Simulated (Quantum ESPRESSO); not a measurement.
# HfPbO3 (Pm-3m): modes at Γ and the response to a field

Aim: the zone-centre modes of HfPbO3 (Pm-3m).

Program: Quantum ESPRESSO 7.5. Level of theory: DFT LDA, scalar-relativistic, plane waves, PseudoDojo norm-conserving pseudopotentials. Results are calculated unless marked as measured.

## Step 1: Starting point

It takes space group Pm-3m (No. 221, cubic). The conventional cell has a = 4.155 Å, b = 4.155 Å, c = 4.155 Å, α = 90.00°, β = 90.00°, γ = 90.00°. Hf has 6 O at 2.08 Å nearest. Nearest to Pb lie 12 O at 2.94 Å. Nearest to O lie 2 Hf at 2.08 Å. Farther neighbours and most contacts between anions are not listed.

## Step 2: A first look

A cheap run with smearing and empty bands tells whether the crystal has a gap, which decides between fixed occupations and smearing later on.

probe.in reads:

```
&CONTROL
  calculation = 'scf'
  prefix      = 'x'
  outdir      = './tmp'
  pseudo_dir  = './pseudo'
  tprnfor     = .true.
  tstress     = .true.
  verbosity   = 'high'
/
&SYSTEM
  ibrav       = 1
  celldm(1)   = 7.85272101
  nat         = 5
  ntyp        = 3
  ecutwfc     = 92.0
  occupations = 'smearing'
  smearing    = 'gaussian'
  degauss     = 0.01
/
&ELECTRONS
  conv_thr         = 1.0d-07
  mixing_beta      = 0.7
  electron_maxstep = 100
/
ATOMIC_SPECIES
 Hf    178.4900  Hf.upf
 Pb    207.2000  Pb.upf
 O      15.9990  O.upf
ATOMIC_POSITIONS crystal
 Hf     0.500000000   0.500000000   0.500000000
 Pb     0.000000000   0.000000000   0.000000000
 O      0.000000000   0.500000000   0.500000000
 O      0.500000000   0.000000000   0.500000000
 O      0.500000000   0.500000000   0.000000000
K_POINTS automatic
 4 4 4 0 0 0
```

Launch:

```sh
$ OMP_NUM_THREADS=1 mpirun -n 4 pw.x -nk 4 -in probe.in > probe.out
```

Log:

```text
[banners, grids, parts of the stress and lines that vanish by symmetry left out]
Program PWSCF v.7.5
     bravais-lattice index     =            1
     lattice parameter (alat)  =       7.8527  a.u.
[...]
kinetic-energy cutoff     =      92.0000  Ry
     charge density cutoff     =     368.0000  Ry
     scf convergence threshold =      1.0E-07
[...]
Exchange-correlation= SLA  PW   NOGX NOGC
                           (   1   4   0   0   0   0   0)
[...]
48 Sym. Ops., with inversion, found
[...]
(     0          1          0      )
                  (     0          0          1      )
[...]
(  0.0000000  1.0000000  0.0000000 )
                  (  0.0000000  0.0000000  1.0000000 )
[...]
(     0         -1          0      )
                  (     0          0          1      )
[...]
( -1.0000000  0.0000000  0.0000000 )
                  (  0.0000000  1.0000000  0.0000000 )
[...]
number of k points=    10  Gaussian smearing, width (Ry)=  0.0100
[...]
End of self-consistent calculation
[...]
the Fermi energy is    10.8679 ev
!    total energy              =    -352.93674294 Ry
[...]
convergence has been achieved in  11 iterations
[...]
atom    1 type  1   force =     0.00000000    0.00000000    0.00000000
     atom    2 type  2   force =     0.00000000    0.00000000    0.00000000
     atom    3 type  3   force =     0.00000000    0.00000000    0.00000000
     atom    4 type  3   force =     0.00000000    0.00000000    0.00000000
     atom    5 type  3   force =     0.00000000    0.00000000    0.00000000
[...]
Total force =     0.000000     Total SCF correction =     0.000000
[...]
total   stress  (Ry/bohr**3)                   (kbar)     P=     -112.90
[...]
XML data file, charge density, pseudopotentials, collected wavefunctions

   JOB DONE.
```

Run time: 11 s. Hardware: 4 MPI ranks of Arm Neoverse V1, shared host.

This step gave:

* volume per atom: 14.35 Å³
* pressure: -11.29 GPa
* gap on the k-mesh: 2.303 eV

A gap of 2.3 eV opens on this mesh, so the crystal is taken as an insulator; the start stands at -11 GPa.

## Step 3: Relaxation

The relaxation runs at a cutoff a fifth above that of the response, since stress converges more slowly with the basis than frequencies do. Forces and stress are brought to rest with tight thresholds.

relax.in reads:

```
&CONTROL
  calculation   = 'vc-relax'
  prefix        = 'x'
  outdir        = './tmp'
  pseudo_dir    = './pseudo'
  tprnfor       = .true.
  tstress       = .true.
  forc_conv_thr = 2.0d-05
  etot_conv_thr = 1.0d-07
  nstep         = 40
/
&SYSTEM
  ibrav       = 1
  celldm(1)   = 7.85272101
  nat         = 5
  ntyp        = 3
  ecutwfc     = 110
  occupations = 'fixed'
  nbnd        = 24
/
&ELECTRONS
  conv_thr         = 1.0d-11
  mixing_beta      = 0.7
  electron_maxstep = 100
/
&IONS
/
&CELL
  press_conv_thr = 0.2
/
ATOMIC_SPECIES
 Hf    178.4900  Hf.upf
 Pb    207.2000  Pb.upf
 O      15.9990  O.upf
ATOMIC_POSITIONS crystal
 Hf     0.500000000   0.500000000   0.500000000
 Pb     0.000000000   0.000000000   0.000000000
 O      0.000000000   0.500000000   0.500000000
 O      0.500000000   0.000000000   0.500000000
 O      0.500000000   0.500000000   0.000000000
K_POINTS automatic
 6 6 6 0 0 0
```

Launch:

```sh
$ OMP_NUM_THREADS=1 mpirun -n 4 pw.x -nk 4 -in relax.in > relax.out
```

Log:

```text
[banners, grids, parts of the stress and lines that vanish by symmetry left out]
[banner, memory and clock lines left out]
Program PWSCF v.7.5

[...]
kinetic-energy cutoff     =     110.0000  Ry
     charge density cutoff     =     440.0000  Ry
     scf convergence threshold =      1.0E-11
[...]
energy convergence thresh.=      1.0E-07
     force convergence thresh. =      2.0E-05
     press convergence thresh. =      2.0E-01
     Exchange-correlation= SLA  PW   NOGX NOGC
                           (   1   4   0   0   0   0   0)
[...]
48 Sym. Ops., with inversion, found
[...]
number of k points=    20
[...]
End of self-consistent calculation
[...]
highest occupied, lowest unoccupied level (ev):     9.3402   11.6492
!    total energy              =    -352.93776597 Ry
[...]
convergence has been achieved in  15 iterations
[...]
atom    1 type  1   force =     0.00000000    0.00000000    0.00000000
     atom    2 type  2   force =     0.00000000    0.00000000    0.00000000
     atom    3 type  3   force =     0.00000000    0.00000000    0.00000000
     atom    4 type  3   force =     0.00000000    0.00000000    0.00000000
     atom    5 type  3   force =     0.00000000    0.00000000    0.00000000
     Total force =     0.000000     Total SCF correction =     0.000000
[...]
total   stress  (Ry/bohr**3)                   (kbar)     P=     -113.31
[...]
number of bfgs steps    =   0
[...]
CELL_PARAMETERS (alat=  7.85272101)
[...]
ATOMIC_POSITIONS (crystal)
Hf               0.5000000000        0.5000000000        0.5000000000
Pb               0.0000000000        0.0000000000        0.0000000000
O                0.0000000000        0.5000000000        0.5000000000
O                0.5000000000        0.0000000000        0.5000000000
[...]
New effective cutoffs (rho, wfc):  456.60  114.35
[...]
End of self-consistent calculation
[...]
highest occupied, lowest unoccupied level (ev):    10.2552   12.6622
!    total energy              =    -352.95042262 Ry
[...]
convergence has been achieved in   8 iterations
[...]
atom    1 type  1   force =     0.00000000    0.00000000    0.00000000
     atom    2 type  2   force =     0.00000000    0.00000000    0.00000000
     atom    3 type  3   force =     0.00000000    0.00000000    0.00000000
     atom    4 type  3   force =     0.00000000    0.00000000    0.00000000
     atom    5 type  3   force =     0.00000000    0.00000000    0.00000000
     Total force =     0.000000     Total SCF correction =     0.000000
[...]
total   stress  (Ry/bohr**3)                   (kbar)     P=      -17.14
[...]
number of bfgs steps    =   1
[...]
CELL_PARAMETERS (alat=  7.85272101)
[...]
ATOMIC_POSITIONS (crystal)
[...]
New effective cutoffs (rho, wfc):  459.67  115.12
[...]
End of self-consistent calculation
[...]
highest occupied, lowest unoccupied level (ev):    10.4328   12.8425
!    total energy              =    -352.95065785 Ry
[...]
convergence has been achieved in  11 iterations
[...]
atom    1 type  1   force =     0.00000000    0.00000000    0.00000000
     atom    2 type  2   force =     0.00000000    0.00000000    0.00000000
     atom    3 type  3   force =     0.00000000    0.00000000    0.00000000
     atom    4 type  3   force =     0.00000000    0.00000000    0.00000000
[...]
Total force =     0.000000     Total SCF correction =     0.000000
[...]
total   stress  (Ry/bohr**3)                   (kbar)     P=        2.15
[...]
number of bfgs steps    =   2
[...]
CELL_PARAMETERS (alat=  7.85272101)
[...]
ATOMIC_POSITIONS (crystal)
[...]
New effective cutoffs (rho, wfc):  459.32  115.04
[...]
End of self-consistent calculation
[...]
highest occupied, lowest unoccupied level (ev):    10.4130   12.8224
!    total energy              =    -352.95066149 Ry
[...]
convergence has been achieved in   8 iterations
[...]
Total force =     0.000000     Total SCF correction =     0.000000
[...]
total   stress  (Ry/bohr**3)                   (kbar)     P=       -0.03
[...]
number of bfgs steps    =   3
[...]
small trust_radius: resetting bfgs history
[...]
CELL_PARAMETERS (alat=  7.85272101)
[...]
ATOMIC_POSITIONS (crystal)
[...]
New effective cutoffs (rho, wfc):  459.33  115.04
[...]
End of self-consistent calculation
[...]
highest occupied, lowest unoccupied level (ev):    10.4133   12.8227
!    total energy              =    -352.95066149 Ry
[...]
convergence has been achieved in   4 iterations
[...]
atom    3 type  3   force =     0.00000000    0.00000000    0.00000000
     atom    4 type  3   force =     0.00000000    0.00000000    0.00000000
     atom    5 type  3   force =     0.00000000    0.00000000    0.00000000
     Total force =     0.000000     Total SCF correction =     0.000000
[...]
total   stress  (Ry/bohr**3)                   (kbar)     P=       -0.00
[...]
bfgs converged in   5 scf cycles and   4 bfgs steps
[...]
End of BFGS Geometry Optimization
     Final enthalpy           =    -352.9506614877 Ry
     File ./tmp/x.bfgs deleted, as requested
[...]
CELL_PARAMETERS (alat=  7.85272101)
[...]
ATOMIC_POSITIONS (crystal)
[...]
O                0.5000000000        0.0000000000        0.5000000000
O                0.5000000000        0.5000000000        0.0000000000
[...]
Final scf calculation at the relaxed structure.
[...]
kinetic-energy cutoff     =     110.0000  Ry
     charge density cutoff     =     440.0000  Ry
     scf convergence threshold =      1.0E-13
[...]
press convergence thresh. =      2.0E-01
     Exchange-correlation= SLA  PW   NOGX NOGC
                           (   1   4   0   0   0   0   0)
[...]
48 Sym. Ops., with inversion, found
[...]
number of k points=    20
[...]
c_bands:  1 eigenvalues not converged
[...]
End of self-consistent calculation
[...]
highest occupied, lowest unoccupied level (ev):    10.4133   12.8227
!    total energy              =    -352.95065579 Ry
[...]
convergence has been achieved in  19 iterations
[...]
atom    1 type  1   force =     0.00000000    0.00000000    0.00000000
     atom    2 type  2   force =     0.00000000    0.00000000    0.00000000
     atom    3 type  3   force =     0.00000000    0.00000000    0.00000000
     atom    4 type  3   force =     0.00000000    0.00000000    0.00000000
     atom    5 type  3   force =     0.00000000    0.00000000    0.00000000
     Total force =     0.000000     Total SCF correction =     0.000000
[...]
total   stress  (Ry/bohr**3)                   (kbar)     P=       -0.00
[...]
XML data file, charge density, pseudopotentials, collected wavefunctions
```

Run time: 2.7 min. Hardware: 4 MPI ranks; 11 min of CPU time.

The steps of the relaxation:

| step | energy less that of the first step (eV) | largest force (eV/Å) | pressure (GPa) | volume (Å³) |
| --- | --- | --- | --- | --- |
| 1 | 0.0000 | 0.0000 | -11.33 | 71.76 |
| 2 | -0.1722 | 0.0000 | -1.71 | 67.69 |
| 3 | -0.1754 | 0.0000 | 0.21 | 67.01 |
| 4 | -0.1755 | 0.0000 | 0.00 | 67.09 |
| 5 | -0.1755 | 0.0000 | 0.00 | 67.09 |
| 6 | -0.1754 | 0.0000 | 0.00 | 67.09 |

| conventional cell, symmetrised | before | after | change |
| --- | --- | --- | --- |
| a (Å) | 4.155 | 4.063 | -2.2 % |
| b (Å) | 4.155 | 4.063 | -2.2 % |
| c (Å) | 4.155 | 4.063 | -2.2 % |
| volume (Å³/atom) | 14.35 | 13.42 | -6.5 % |

Final coordinates:

```
CELL_PARAMETERS angstrom
4.06332 0.00000 0.00000
0.00000 4.06332 0.00000
0.00000 0.00000 4.06332
ATOMIC_POSITIONS crystal
Hf 0.50000 0.50000 0.50000
Pb 0.00000 0.00000 0.00000
O 0.00000 0.50000 0.50000
O 0.50000 0.00000 0.50000
O 0.50000 0.50000 0.00000
```

The last row of the table of steps is pw.x's closing run on a basis chosen anew for the final cell, so its energy can jump.

Read from the output:

```
volume per atom   : 13.42 Å³
pressure          : 0 GPa
gap on the k-mesh : 2.409 eV
```

The volume changes by -6.5 % from the cell with which this run began.

## Step 4: Self-consistent run for the response

The response is built on this ground state, so it is converged far tighter than an energy would need. With a gap, occupations are fixed, which also allows the response to an electric field.

scf.in reads:

```
&CONTROL
  calculation = 'scf'
  prefix      = 'x'
  outdir      = './tmp'
  pseudo_dir  = './pseudo'
  tprnfor     = .true.
  tstress     = .true.
/
&SYSTEM
  ibrav       = 1
  celldm(1)   = 7.67856872
  nat         = 5
  ntyp        = 3
  ecutwfc     = 92.0
  occupations = 'fixed'
  nbnd        = 24
/
&ELECTRONS
  conv_thr         = 1.0d-12
  mixing_beta      = 0.7
  electron_maxstep = 100
/
ATOMIC_SPECIES
 Hf    178.4900  Hf.upf
 Pb    207.2000  Pb.upf
 O      15.9990  O.upf
ATOMIC_POSITIONS crystal
 Hf     0.500000000   0.500000000   0.500000000
 Pb     0.000000000   0.000000000   0.000000000
 O      0.000000000   0.500000000   0.500000000
 O      0.500000000   0.000000000   0.500000000
 O      0.500000000   0.500000000   0.000000000
K_POINTS automatic
 8 8 8 0 0 0
```

Launch:

```sh
$ OMP_NUM_THREADS=1 mpirun -n 4 pw.x -nk 4 -in scf.in > scf.out
```

Log:

```text
[banners, grids, parts of the stress and lines that vanish by symmetry left out]
[banner, memory and clock lines left out]
Program PWSCF v.7.5

[...]
kinetic-energy cutoff     =      92.0000  Ry
     charge density cutoff     =     368.0000  Ry
     scf convergence threshold =      1.0E-12
[...]
Exchange-correlation= SLA  PW   NOGX NOGC
                           (   1   4   0   0   0   0   0)
[...]
48 Sym. Ops., with inversion, found
[...]
number of k points=    35
[...]
End of self-consistent calculation
[...]
highest occupied, lowest unoccupied level (ev):    10.4131   12.8227
!    total energy              =    -352.95065199 Ry
[...]
convergence has been achieved in  20 iterations
[...]
atom    1 type  1   force =     0.00000000    0.00000000    0.00000000
     atom    2 type  2   force =     0.00000000    0.00000000    0.00000000
     atom    3 type  3   force =     0.00000000    0.00000000    0.00000000
     atom    4 type  3   force =     0.00000000    0.00000000    0.00000000
     atom    5 type  3   force =     0.00000000    0.00000000    0.00000000
     Total force =     0.000000     Total SCF correction =     0.000000
[...]
total   stress  (Ry/bohr**3)                   (kbar)     P=       -0.04
[...]
XML data file, charge density, pseudopotentials, collected wavefunctions
```

The job ended after 53 s (4 MPI ranks; 3.5 min of CPU time).

Numbers from this step:

```yaml
pressure: -0.004 GPa
gap_on_the_k_mesh: 2.410 eV
```

The cell stands at -0.004 GPa, close enough for phonons.

(Part 1 of 3 ends here.)

[Host names and launcher messages were left out of these logs when they were recorded.]

[Logs are printed without paths, hosts, clocks, repeated set-up lines and the standing remarks that a program may print on its own settings, such as how far it seeks lower states.]

[Hosts, paths, dates, database ids (printed as entryN), source tags and the programs' standing remarks are cut or masked in the printed files.]
